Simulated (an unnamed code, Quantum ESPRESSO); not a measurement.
# Polarisability and absorbance of two-dimensional HfS2 (model structure)

A sheet has no bulk dielectric constant, so the results for HfS2 (model structure) are given per area. The cell was made here by substitution or stacking, whether or not such a phase is known. The cell is first relaxed with the unnamed code.

Main program and level: Quantum ESPRESSO 7.5; DFT, PBE, plane waves with norm-conserving potentials (PseudoDojo), scalar-relativistic, independent-particle optical response without local fields and without the non-local commutator.

This account leaves out most program logs.

## (1) Starting point

The cell holds 3 atoms: 1 Hf and 2 S. Cell: a = 3.549 Å, b = 3.549 Å, c = 29.615 Å, α = 90.0°, β = 90.0°, γ = 60.0°. All Ti replaced by Hf in a single layer of TiS2. Vacuum lies along c. The height across the vacuum is the one that the program set for its solve, not the one typed.

## (2) Relaxation

The structure was built or cut out here, so it is relaxed before any spectrum is computed.

This step: DFT, PBE, plane-wave PAW, default files, scalar-relativistic, relaxation (unnamed code).

input.yaml reads:

```yaml
crystal:
  lattice:
    - [3.5494547569, 1.8e-09, 0.0]
    - [1.77486281, 3.0738397936, 0.0]
    - [0.0, 0.0, 18.80506101]
  atoms:
    - { symbol: Hf, position: [0.0, 0.0, 0.50008804] }
    - { symbol: S, position: [0.33278501, 0.33278501, 0.57730387] }
    - { symbol: S, position: [0.66604039, 0.66604039, 0.42269613] }
  periodic: [true, true, false]
kpoints:
  mp_grid: { grid: [7, 7, 1] }
scf:
  occupations: { method: fermi_dirac, width: 0.05 }
hamiltonian:
  xc: pbe
output:
  forces: true
  stress: true
relax:
  f_tol: 0.02
  max_steps: 50
  cell: {}
```

Launch:

```console
dft run input.yaml --threads 4 --pin off --max-ram 8192MiB --backend cpu --events-out ev --progress --plain --runs-dir out
```

It took 12 s on 4 threads of Arm Neoverse V2, shared host; peak memory 0.6 GiB; 45 s of CPU time.

With the open boundary the program solves in a cell lengthened to 29.6 Å along the normal; volumes below are of that cell.

The steps of the relaxation:

```csv
step,energy less that of the first step (eV),largest force component (eV/Å),volume (Å³)
1,0.0000,0.5073,323.11
2,-0.0725,0.2185,341.36
3,-0.0741,0.1222,345.08
4,-0.0766,0.0078,342.40
5*,-0.0772,0.0075,342.40
```

Relaxation steps marked * repeat the geometry before them on a plane-wave basis chosen anew for their cell, so energy and pressure can jump there.

The run keeps the 2 symmetry operations that it works with, so distortions that break them were not tested.

```csv
cell as run,before,after,change
a (Å),3.549,3.654,+2.9 %
b (Å),3.549,3.654,+2.9 %
```

Final coordinates:

```cif
data_structure
_symmetry_space_group_name_H-M 'P 1'
_symmetry_Int_Tables_number 1
_cell_length_a 3.6538
_cell_length_b 3.6538
_cell_length_c 29.6148
_cell_angle_alpha 90.000
_cell_angle_beta 90.000
_cell_angle_gamma 60.000
_cell_volume 342.40
loop_
_atom_site_label
_atom_site_type_symbol
_atom_site_fract_x
_atom_site_fract_y
_atom_site_fract_z
_atom_site_occupancy
Hf1 Hf 0.99967 0.99967 0.31751 1
S2 S 0.33291 0.33291 0.36629 1
S3 S 0.66625 0.66625 0.26874 1
```

The relaxation ends with a largest force component of 0.0075 eV/Å.

## (3) Ground state

First the ground state: is it a metal or has it a gap?

This step: DFT, PBE, plane waves with norm-conserving potentials (PseudoDojo), scalar-relativistic, ground state (Quantum ESPRESSO 7.5).

The cell differs from the one that the last finished run ended in (c 29.615 → 18.805 Å).

scf.in reads:

```
&control
  calculation = 'scf'
  prefix = 'x'
  outdir = './tmp'
  pseudo_dir = './'
  verbosity = 'high'
/
&system
  ibrav = 0
  nat = 3
  ntyp = 2
  ecutwfc = 70
  occupations = 'smearing'
  smearing = 'fd'
  degauss = 0.003675
  nbnd = 16
/
&electrons
  conv_thr = 1e-09
  electron_maxstep = 100
/
ATOMIC_SPECIES
  Hf 1.0 Hf.upf
  S 1.0 S.upf
CELL_PARAMETERS angstrom
  3.653831504796 -0.000080490869 0.000000000000
  1.826985459536 3.164270658867 0.000000000000
  0.000000000000 0.000000000000 18.805061010000
ATOMIC_POSITIONS crystal
  Hf 0.999665981400 0.999665981400 0.500000000000
  S 0.332999314733 0.332999314733 0.576812532700
  S 0.666332648067 0.666332648067 0.423187467300
K_POINTS automatic
  7 7 1 0 0 0
```

Launch:

```console
mpirun -n 4 pw.x -nk 4 -in scf.in
```

This step gave:

| Item | Value |
| --- | --- |
| total energy | -157.3 Ry |
| gap on the k-mesh | 1.371 eV |
| direct gap on the mesh | 2.1 eV |

There is a gap, 1.37 eV on this mesh (points off the mesh can give less), so no carriers' term is needed.

## (4) Ground state with the final occupations

With the gap or the metal settled, the ground state is repeated with the fitting occupations, and the later steps take its density.

Changes to scf.in since step 3:

```diff
@@ -12,6 +12,3 @@
   ecutwfc = 70
-  occupations = 'smearing'
-  smearing = 'fd'
-  degauss = 0.003675
-  nbnd = 16
+  occupations = 'fixed'
 /
```

Launch:

```console
mpirun -n 4 pw.x -nk 4 -in scf.in
```

## (5) Bands on the whole mesh, 18×18×1

At the fixed density, many empty bands are solved on the mesh of the response, since the spectrum sums over them.

This step: DFT, PBE, plane waves with norm-conserving potentials (PseudoDojo), scalar-relativistic, bands at fixed density (Quantum ESPRESSO 7.5).

nscf.in, as its differences from scf.in of step 4:

```diff
@@ -1,3 +1,3 @@
 &control
-  calculation = 'scf'
+  calculation = 'nscf'
   prefix = 'x'
@@ -5,3 +5,2 @@
   pseudo_dir = './'
-  verbosity = 'high'
 /
@@ -13,2 +12,5 @@
   occupations = 'fixed'
+  nbnd = 44
+  nosym = .true.
+  noinv = .true.
 /
@@ -17,2 +19,3 @@
   electron_maxstep = 100
+  diago_full_acc = .true.
 /
@@ -30,2 +33,2 @@
 K_POINTS automatic
-  7 7 1 0 0 0
+  18 18 1 0 0 0
```

Launch:

```console
mpirun -n 4 pw.x -nk 4 -in nscf.in
```

## (6) Dielectric function

With the density converged, the vertical transitions are summed over the zone.

This step: DFT, PBE, plane waves with norm-conserving potentials (PseudoDojo), scalar-relativistic, independent-particle optical response without local fields and without the non-local commutator (Quantum ESPRESSO 7.5).

epsilon.in reads:

```
&inputpp
  prefix = 'x'
  outdir = './tmp'
  calculation = 'eps'
/
&energy_grid
  smeartype = 'gauss'
  intersmear = 0.2
  wmin = 0.0
  wmax = 15
  nw = 500
/
```

Launch:

```console
mpirun -n 4 epsilon.x -nk 4 -in epsilon.in
```

This step gave:

| Quantity | Value |
| --- | --- |
| static polarisability along x | 4.900 Å |
| strongest absorbance peak | 6.111 eV |
| peak absorbance | 17.31 % |

Some rows of epsi_x.dat:

```text
# energy grid [eV]     epsi_x  epsi_y  epsi_z
#
    0.120240481    0.007054513    0.007054514    0.002171652
    0.841683367    0.060548616    0.060548622    0.017588630
    1.563126253    0.224343648    0.224343677    0.054029977
    2.284569138    3.914862322    3.914863412    0.765829118
    3.006012024    2.904191057    2.904190640    1.230964179
    3.727454910    1.121507601    1.121507731    1.582696977
    4.448897796    1.250584365    1.250584491    1.015044644
    5.170340681    2.332101270    2.332101038    1.237125162
    5.891783567    2.713308730    2.713308612    2.544419137
    6.613226453    2.677744443    2.677744358    2.330957816
    7.334669339    2.117398438    2.117398422    2.161001219
    8.056112224    1.546605450    1.546605521    1.822707583
    8.777555110    1.570150006    1.570149949    3.401513981
    9.498997996    1.191616596    1.191616635    1.679035204
   10.220440882    1.182603743    1.182603759    0.924461993
   10.941883768    0.891532231    0.891532274    0.840741555
   11.663326653    0.782615157    0.782615029    0.701956968
   12.384769539    0.852579880    0.852579848    0.944611298
   13.106212425    0.857525932    0.857526034    1.013642380
   13.827655311    0.675237130    0.675237135    0.873925628
   14.549098196    0.509299862    0.509299911    0.560906733
```

The absorbance of the free sheet, E ∥ x or y has structure finer than the step of the table below, so its rows give means over 0.25 eV, whole bins alone (the curve runs from 0 to 15 eV). Peaks (eV: height): 2.766: 16.7, 3.397: 8.01, 5.351: 16.0, 6.102: 17.3, 9.770: 12.6, 13.226: 10.4.

Values under the direct gap are tails of Lorentzian lines. Absorbance of the free sheet, E ∥ x or y against photon energy; means over each step:

```csv
photon energy (eV),"absorbance of the free sheet, E ∥ x or y (%)"
0.25,0.00389
0.50,0.0154
0.75,0.0375
1.00,0.0767
1.25,0.147
1.50,0.285
1.75,0.629
2.00,2.10
2.25,7.15
2.50,14.8
2.75,16.0
3.00,8.62
3.25,6.35
3.50,6.18
3.75,3.76
4.00,4.08
4.25,4.65
4.50,5.81
4.75,5.96
5.00,6.88
5.25,13.0
5.50,15.3
5.75,14.7
6.00,15.0
6.25,16.3
6.50,15.4
6.75,14.3
7.00,14.4
7.25,13.6
7.50,11.3
7.75,10.8
8.00,10.7
8.25,10.3
8.50,10.1
8.75,11.4
9.00,11.3
9.25,10.4
9.50,10.0
9.75,12.0
10.00,11.2
10.25,10.5
10.50,8.86
10.75,7.78
11.00,8.19
11.25,7.01
11.50,7.54
11.75,8.38
12.00,8.59
12.25,9.29
12.50,8.82
12.75,8.11
13.00,9.10
13.25,10.1
13.50,9.10
13.75,8.47
14.00,8.22
14.25,7.59
14.50,6.79
14.75,6.19
```

The Im polarisability per area, E ∥ x or y has structure finer than the step of the table below, so its rows give means over 0.5 eV, whole bins alone (the curve runs from 0 to 15 eV). Peaks (eV: height): 2.56: 11.9, 5.35: 5.66.

Values under the direct gap are tails of Lorentzian lines. Table of Im polarisability per area, E ∥ x or y by photon energy; means over each step:

```csv
photon energy (eV),"Im polarisability per area, E ∥ x or y (Å)"
0.5,0.0478
1.0,0.122
1.5,0.315
2.0,2.01
2.5,10.0
3.0,5.98
3.5,2.81
4.0,1.68
4.5,2.10
5.0,2.57
5.5,5.17
6.0,4.77
6.5,4.38
7.0,3.80
7.5,2.78
8.0,2.37
8.5,2.14
9.0,2.21
9.5,1.95
10.0,2.01
10.5,1.50
11.0,1.20
11.5,1.12
12.0,1.25
12.5,1.21
13.0,1.23
13.5,1.19
14.0,0.993
14.5,0.793
```

The Re polarisability per area, E ∥ x or y by photon energy:

```csv
photon energy (eV),"Re polarisability per area, E ∥ x or y (Å)"
0.0,4.90
0.5,5.01
1.0,5.40
1.5,6.34
2.0,9.18
2.5,7.23
3.0,-2.59
3.5,-0.873
4.0,1.62
4.5,2.69
5.0,3.71
5.5,1.80
6.0,1.68
6.5,-0.530
7.0,-0.812
7.5,-1.34
8.0,-0.940
8.5,-0.566
9.0,-0.952
9.5,-0.772
10.0,-1.16
10.5,-1.33
11.0,-1.04
11.5,-0.751
12.0,-0.736
12.5,-0.906
13.0,-0.738
13.5,-1.01
14.0,-1.07
14.5,-1.11
15.0,-0.974
```

## (7) Outcome

```
static polarisability along x : 4.90 Å
strongest absorbance peak     : 6.11 eV
peak absorbance               : 17.3 %
```

In words: At this level (PBE, independent particles) the HfS2 sheet has a static in-plane polarisability of 4.90 Å and absorbs 6.8 % of green light at normal incidence. In the base run the highest peak of the absorbance is 17.3 % of normally incident light, at 6.11 eV (E ∥ x, up to 15 eV). Excitons and phonon-assisted transitions are missing, and so are local fields; PBE gaps are as a rule too small, which pulls the onset down and the polarisability up. Spin-orbit coupling is left out although heavy atoms are present. epsilon.x leaves out the commutator of the non-local potential, so its intensities are off, as a rule too high. The sum runs over mesh points, so small or evenly spaced maxima can still be ripples of the mesh. In the base run the cell is 18.8 Å high, and the in-plane polarisability is (ε − 1) times that height over 4π; a run in another cell uses its own height.

[Machine, clock, banner and «Message from routine» lines are left out of the logs.]

[Logs are printed without paths, hosts, clocks, repeated set-up lines and the standing remarks that a program may print on its own settings, such as how far it seeks lower states.]

[Hosts, paths, dates, database ids (printed as entryN), source tags and the programs' standing remarks are cut or masked in the printed files.]
